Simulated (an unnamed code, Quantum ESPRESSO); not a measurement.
# TePb (Fm-3m): zone-centre phonons

Aim: the zone-centre modes of TePb (Fm-3m).

Method: DFT LDA, scalar-relativistic, plane waves, PseudoDojo norm-conserving pseudopotentials, in Quantum ESPRESSO 7.5.

**What experiment says.**

“Correlated local dipoles in PbTe” (2017, arxiv:1709.02863) reports for PbTe, rocksalt, by single-crystal x-ray diffraction (melt-grown single-crystal fragment, about 42 um across, 125 K): lattice constant a (cubic lattice constant a at 125 K) 6.4397 ± 0.0001 Å.

For PbTe, rock salt (bulk crystal, 5 K), “Lattice Properties of PbX (X = S, Se, Te): Experimental Studies and ab initio Calculations Including Spin-Orbit Effects” (2008, arxiv:0808.3152) quotes earlier work: infrared mode (TO at Gamma) 18 cm⁻¹ [soft, strongly anharmonic mode near a ferroelectric instability].

Report form: the programs' logs are mostly left out.

In doubt: the program warns that the response may not be converged on this k-mesh (step 10), which bears on the force constants and all frequencies.

**1. The starting structure**

Symmetry: Fm-3m, No. 225, cubic system. Conventional cell: a = 6.462 Å, b = 6.462 Å, c = 6.462 Å, α = 90.00°, β = 90.00°, γ = 90.00°. Nearest to Te lie 6 Pb at 3.23 Å. Nearest to Pb lie 6 Te at 3.23 Å. Farther neighbours and most contacts between anions are not listed.

**2. A probe with smearing**

Before anything dear is run, a loose run with smearing shows whether this is a metal and how far the cell is from rest.

probe.in

```
&control
   calculation = 'scf'
   prefix = 'x'
   outdir = './tmp'
   pseudo_dir = './pseudo'
   tprnfor = .true.
   tstress = .true.
   verbosity = 'high'
/
&system
   ibrav = 2
   celldm(1) = 12.21141022
   nat = 2
   ntyp = 2
   ecutwfc = 82.0
   occupations = 'smearing'
   smearing = 'gaussian'
   degauss = 0.01
/
&electrons
   conv_thr = 1.0d-07
   mixing_beta = 0.7
   electron_maxstep = 100
/
ATOMIC_SPECIES
 Te    127.6000  Te.upf
 Pb    207.2000  Pb.upf
ATOMIC_POSITIONS crystal
 Te     0.500000000   0.500000000   0.500000000
 Pb     0.000000000   0.000000000   0.000000000
K_POINTS automatic
 6 6 6 0 0 0
```

On the command line:

```sh
$ OMP_NUM_THREADS=1 mpirun -n 2 pw.x -nk 2 -in probe.in > probe.out
```

This step gave:

```yaml
volume_per_atom: 33.73 Å³
pressure: -1.708 GPa
gap_on_the_k_mesh: 0.6554 eV
```

A gap of 0.66 eV opens on this mesh, so the crystal is taken as an insulator; the start stands at -1.7 GPa.

**3. Relaxation**

Frequencies change by per cents with a per cent of volume, so the structure is first brought to rest at this level of theory.

relax.in

```
&control
   calculation = 'vc-relax'
   prefix = 'x'
   outdir = './tmp'
   pseudo_dir = './pseudo'
   tprnfor = .true.
   tstress = .true.
   forc_conv_thr = 2.0d-05
   etot_conv_thr = 1.0d-07
   nstep = 40
/
&system
   ibrav = 2
   celldm(1) = 12.21141022
   nat = 2
   ntyp = 2
   ecutwfc = 82.0
   occupations = 'fixed'
   nbnd = 17
/
&electrons
   conv_thr = 1.0d-11
   mixing_beta = 0.7
   electron_maxstep = 100
/
&ions
/
&cell
   press_conv_thr = 0.1
/
ATOMIC_SPECIES
 Te    127.6000  Te.upf
 Pb    207.2000  Pb.upf
ATOMIC_POSITIONS crystal
 Te     0.500000000   0.500000000   0.500000000
 Pb     0.000000000   0.000000000   0.000000000
K_POINTS automatic
 6 6 6 0 0 0
```

On the command line:

```sh
$ OMP_NUM_THREADS=1 mpirun -n 2 pw.x -nk 2 -in relax.in > relax.out
```

The steps of the relaxation:

```csv
step,energy less that of the first step (eV),largest force (eV/Å),pressure (GPa),volume (Å³)
1,0.0000,0.0000,-1.71,67.46
2,-0.0056,0.0000,-1.34,66.87
3,-0.0114,0.0000,-0.76,66.00
4,-0.0139,0.0000,0.04,64.90
5,-0.0139,0.0000,0.00,64.95
6,-0.0139,0.0000,0.00,64.95
7,-0.0136,0.0000,0.00,64.95
```

```csv
"conventional cell, symmetrised",before,after,change
a (Å),6.462,6.381,-1.3 %
b (Å),6.462,6.381,-1.3 %
c (Å),6.462,6.381,-1.3 %
volume (Å³/atom),33.73,32.48,-3.7 %
```

The relaxed structure:

```
CELL_PARAMETERS angstrom
-3.19050 0.00000 3.19050
0.00000 3.19050 3.19050
-3.19050 3.19050 0.00000
ATOMIC_POSITIONS crystal
Te 0.50000 0.50000 0.50000
Pb 0.00000 0.00000 0.00000
```

The last row of the table of steps is pw.x's closing run on a basis chosen anew for the final cell, so its energy can jump.

Numbers from this step:

```
volume per atom   : 32.48 Å³
pressure          : -0.003000 GPa
gap on the k-mesh : 0.5759 eV
```

The volume changes by -3.7 % from the cell with which this run began.

**4. Ground state**

Perturbation theory inherits every error of the wavefunctions, so the threshold is set near the limit of the arithmetic. With a gap, occupations are fixed, which also allows the response to an electric field.

scf.in

```
&control
   calculation = 'scf'
   prefix = 'x'
   outdir = './tmp'
   pseudo_dir = './pseudo'
   tprnfor = .true.
   tstress = .true.
/
&system
   ibrav = 2
   celldm(1) = 12.05833785
   nat = 2
   ntyp = 2
   ecutwfc = 82.0
   occupations = 'fixed'
   nbnd = 17
/
&electrons
   conv_thr = 1.0d-12
   mixing_beta = 0.7
   electron_maxstep = 100
/
ATOMIC_SPECIES
 Te    127.6000  Te.upf
 Pb    207.2000  Pb.upf
ATOMIC_POSITIONS crystal
 Te     0.500000000   0.500000000   0.500000000
 Pb     0.000000000   0.000000000   0.000000000
K_POINTS automatic
 6 6 6 0 0 0
```

On the command line:

```sh
$ OMP_NUM_THREADS=1 mpirun -n 2 pw.x -nk 2 -in scf.in > scf.out
```

The cell stands at -0.0030 GPa, close enough for phonons.

**5. Linear response at Γ**

At q = 0 one unit cell holds all displacements; symmetry groups them into irreducible representations that are solved one by one. The response to a field gives ε∞ and the Born charges, which polar modes need.

ph.in

```
phonons
&inputph
   prefix = 'x'
   outdir = './tmp'
   fildyn = 'g.dyn'
   tr2_ph = 1.0d-18
   epsil = .true.
/
0.000000000 0.000000000 0.000000000
```

On the command line:

```sh
$ OMP_NUM_THREADS=1 mpirun -n 2 ph.x -nk 2 -in ph.in > ph.out
```

This step gave:

```yaml
miss_of_the_charge_sum_rule: 0.04610 e
largest_acoustic_frequency_at_the_zone_centre_before_the_sum_rule: 0.85 cm⁻¹
highest_optical_zone_centre_mode_no_lo_to_term: 36.45 cm⁻¹
lowest_optical_zone_centre_mode: 36.45 cm⁻¹
mean_high_frequency_dielectric_constant: 36.39
largest_born_charge_in_size_third_of_the_trace: 5.673 e
```

Optical modes; normalised displacements of the dynamical-matrix file. The modes at Γ (shares of kinetic energy by element, %):

```csv
mode,frequency (cm⁻¹),symmetry,Te %,Pb %
1,36.4,T1u,62,38
2,36.4,T1u,62,38
3,36.4,T1u,62,38
```

Displacements in mode 1 (36.4 cm⁻¹), the largest set to 1:
```
Te1  0.03 -1.00  0.81
Pb2 -0.02  0.61 -0.49
```

Born charge (rows field, columns displacement), before the sum rule (e), principal values of the symmetric part by kind of site:

```csv
atom,atoms with these values,low,middle,high,mean
Te1,1,-5.67,-5.67,-5.67,-5.67
Pb2,1,5.63,5.63,5.63,5.63
```

In full for Te1:

```
-5.67  0.00  0.00
 0.00 -5.67  0.00
 0.00  0.00 -5.67
```

High-frequency dielectric tensor:

```
36.39  0.00  0.00
 0.00 36.39  0.00
 0.00  0.00 36.39
```

The acoustic modes at Γ come out as far as 0.8 cm⁻¹ from zero, where they should vanish, a small numerical error; the Born charges miss their sum rule by 0.046 e, which is fair.

**6. Modes with the sum rule**

A rigid shift of the crystal must cost nothing, but grids and finite bases break this; the acoustic sum rule is imposed before the matrix is diagonalised again. With Born charges the intensities follow, and the static dielectric tensor.

dynmat.in

```
&input
   fildyn = 'g.dyn'
   asr = 'simple'
   lperm = .true.
/
```

On the command line:

```sh
$ dynmat.x -in dynmat.in > dynmat.out
```

Numbers from this step:

| Quantity | Value |
| --- | --- |
| highest optical zone-centre mode (no LO-TO term) | 36.41 cm⁻¹ |
| lowest optical zone-centre mode | 36.41 cm⁻¹ |
| mean static dielectric constant | 267.4 |

Zone-centre frequencies as printed; negative means imaginary. Modes:

```csv
mode,frequency (cm⁻¹)
1,0
2,0
3,0
4,36.41
5,36.41
6,36.41
```

Degenerate modes summed, no LO-TO term. Lines of the infrared spectrum (strongest = 100):

```csv
position (cm⁻¹),lines merged,label,"IR intensity, relative"
36,3,T1u,100
```

Static dielectric tensor (ions relaxed, fixed cell):

```
267.4   0.0   0.0
  0.0 267.4   0.0
  0.0   0.0 267.4
```

The rule moves no optical mode by more than 0.1 cm⁻¹.

**7. Sum rules set otherwise (asr crystal)**

The rule can be imposed in more than one way; the choices should agree where the raw error is small.

dynmat.in

```
&input
   fildyn = 'g.dyn'
   asr = 'crystal'
   lperm = .true.
/
```

On the command line:

```sh
$ dynmat.x -in dynmat.in > dynmat.out
```

Numbers from this step:

```yaml
highest_optical_zone_centre_mode_no_lo_to_term: 36.42 cm⁻¹
lowest_optical_zone_centre_mode: 36.42 cm⁻¹
mean_static_dielectric_constant: 267.3
```

Zone-centre frequencies as printed; negative means imaginary. Modes:

```csv
mode,frequency (cm⁻¹)
1,0
2,0
3,0
4,36.42
5,36.42
6,36.42
```

Against the first rule no mode moves by more than 0.1 cm⁻¹.

**8. Sum rules set otherwise (asr no)**

Without the rule the raw error of the acoustic modes shows.

dynmat.in

```
&input
   fildyn = 'g.dyn'
   asr = 'no'
   lperm = .true.
/
```

On the command line:

```sh
$ dynmat.x -in dynmat.in > dynmat.out
```

Numbers from this step:

| Quantity | Value |
| --- | --- |
| highest optical zone-centre mode (no LO-TO term) | 36.45 cm⁻¹ |
| lowest optical zone-centre mode | 36.45 cm⁻¹ |
| mean static dielectric constant | 267.4 |

Zone-centre frequencies as printed; negative means imaginary. Modes:

```csv
mode,frequency (cm⁻¹)
1,0.85
2,0.85
3,0.85
4,36.45
5,36.45
6,36.45
```

Against the first rule no mode moves by more than 0.9 cm⁻¹.

**9. The LO-TO splitting (1 0 0)**

A longitudinal polar mode sets up a macroscopic field that stiffens it; the term hangs on the direction from which q goes to zero.

dynmat.in

```
&input
   fildyn = 'g.dyn'
   asr = 'simple'
   q(1) = 1.0
   q(2) = 0.0
   q(3) = 0.0
/
```

On the command line:

```sh
$ dynmat.x -in dynmat.in > dynmat.out
```

This step gave:

```
highest mode moved by the LO-TO term : 98.7 cm⁻¹
```

Zone-centre frequencies as printed; negative means imaginary. Modes:

```csv
mode,frequency (cm⁻¹)
1,0
2,0
3,0
4,36.41
5,36.41
6,98.7
```

The field moves one mode, from 36 to 99 cm⁻¹; the others stay.

**10. The same in the unnamed code**

The same cell goes through another code, with its own cutoff. It uses its own PAW datasets, so the potentials differ. Its k mesh is centred on Γ.

This step: DFT LDA, scalar-relativistic, plane waves, PAW (unnamed code).

input.yaml

```yaml
crystal:
  lattice:
    - [-3.1904987953, 0.0, 3.1904987953]
    - [0.0, 3.1904987953, 3.1904987953]
    - [-3.1904987953, 3.1904987953, 0.0]
  atoms:
    - { symbol: Te, position: [0.5, 0.5, 0.5] }
    - { symbol: Pb, position: [0.0, 0.0, 0.0] }
kpoints:
  mp_grid: { grid: [6, 6, 6] }
hamiltonian:
  xc: lda
scf:
  occupations: { method: fixed }
output:
  eigenvalues: true
phonons:
  method: dfpt
  dielectric: true
  rigid_motions: translations
```

On the command line:

```sh
$ dft run input.yaml --threads 2 --pin off --max-ram 4096MiB --backend cpu --events-out ev --progress --plain --runs-dir out
```

Run time: 44 s. Hardware: 2 threads; peak memory 0.67 GiB.

Read from the output:

| Item | Value |
| --- | --- |
| gap on the k-mesh | 0.5703 eV |
| sum-rule residual before enforcement | 2.69e-4 eV/Å² |
| miss of the charge sum rule | 0.007675 e |
| estimated error of the dielectric tensor | 0.1859 |
| estimated error of the Born charges | 0.06712 e |
| highest optical zone-centre mode (no LO-TO term) | 33.6 cm⁻¹ |
| lowest optical zone-centre mode | 33.6 cm⁻¹ |
| mean high-frequency dielectric constant | 33.04 |
| largest Born charge in size (third of the trace) | 6.074 e |
| mean static dielectric constant | 346.5 |
| highest mode moved by the LO-TO term | 108.8 cm⁻¹ |

Transverse modes. Lines of the infrared spectrum (strongest = 100):

```csv
position (cm⁻¹),label,"IR intensity ((D/Å)²/amu), degenerate modes summed, relative"
34,T1u,100
```

The log warns that the force constants on this k mesh are to be taken as unconverged.

**11. The two compared: QE PseudoDojo and the unnamed code, PAW**

Worked out from the results:

```yaml
root_mean_square_difference: 2.81 cm⁻¹
largest_difference: 2.81 cm⁻¹
```

Frequencies side by side, by row:

```csv
q (reciprocal lattice),mode,QE PseudoDojo (cm⁻¹),"unnamed code, PAW (cm⁻¹)"
0 0 0,1,0,0
0 0 0,2,0,0
0 0 0,3,0,0
0 0 0,4,36.41,33.6
0 0 0,5,36.41,33.6
0 0 0,6,36.41,33.6
```

The two runs side by side. Further quantities:

```csv
quantity,QE PseudoDojo,"unnamed code, PAW"
mean ε∞,36.39,33.04
"largest Born charge in size (e; the first before, the second after the charge sum rule)",5.673,6.074
```

At the zone centre the largest difference (acoustic modes at Γ apart) is 8 % of the highest mode; ε∞ differs by 10 %.

**12. Results**

```json
{"space group after relaxation": "Fm-3m", "volume per atom": "32.5 Å³", "gap on the k-mesh": "0.576 eV", "highest optical zone-centre mode (no LO-TO term)": "36.4 cm⁻¹", "highest mode moved by the LO-TO term (probably not converged in the k mesh)": "98.7 cm⁻¹", "mean high-frequency dielectric constant (probably not converged in the k mesh)": "36.4", "largest Born charge in size (third of the trace) (probably not converged in the k mesh)": "5.67 e", "mean static dielectric constant (probably not converged in the k mesh)": "267.4", "imaginary optical modes at the zone centre (no q mesh in this session)": "none", "largest difference from the unnamed code, PAW": "2.81 cm⁻¹"}
```

**Reading.** At the LDA level the optical modes of TePb (Fm-3m) at the zone centre (no LO-TO term) lie at 36 cm⁻¹. Along the directions run, the highest mode that the macroscopic field moves lies at 99 cm⁻¹. Lattice motion raises the mean dielectric constant from 36.39 to 267.4. ε∞, the Born charges and what follows from them are probably not converged in the k mesh. The Lyddane-Sachs-Teller relation holds: (ωLO/ωTO)² is 7.35 and ε₀/ε∞ is 7.35. QE PseudoDojo and the unnamed code, PAW differ by 2.8 cm⁻¹ in the root mean square and by 2.8 cm⁻¹ at most, 7.7 % of the highest mode compared (acoustic modes at Γ left out); the two use different potentials, and the cell was not relaxed for the second set. The highest LO mode, which hangs on the field response, is 99 against 109 cm⁻¹. The mean ε∞ is 36.39 against 33.04: the first is summed on the ground state's k mesh, while the unnamed code refines the mesh of its field response, and the potentials differ. These are harmonic frequencies at zero temperature: anharmonic shifts and linewidths and thermal expansion are left out. Spin-orbit coupling is left out, which can matter for the heavy elements here. The unnamed code's log warns that force constants on this k mesh are to be taken as unconverged, an error that the frequencies of both programs share.

Comparison with the measured values:

| quantity | measured | LDA PseudoDojo norm-conserving, Quantum ESPRESSO |
| --- | --- | --- |
| lattice constant a (Å) | 6.4397 | 6.381 (-0.9 %) |
| infrared mode, TO at Gamma (cm⁻¹) | 18 | 36 (+102.2 %) |

Measured values from arxiv:1709.02863 (2017) and arxiv:0808.3152 (2008).

**Verdict.** The lattice constant a is off by -0.9 %: fair agreement. The infrared mode is off by +102.2 %. The grades are ours: good and fair within 0.7 and 1.5 % for the lattice constant a and 3 and 7 % for the infrared mode. Zero-point motion and thermal expansion (measured at up to 125 K) are not in the computed lattice constants and infrared mode. Limits of convergence are named above.

[Host names and launcher messages were left out of these logs when they were recorded.]

[Logs are printed without paths, hosts, clocks, repeated set-up lines and the standing remarks that a program may print on its own settings, such as how far it seeks lower states.]

[Hosts, paths, dates, database ids (printed as entryN), source tags and the programs' standing remarks are cut or masked in the printed files.]
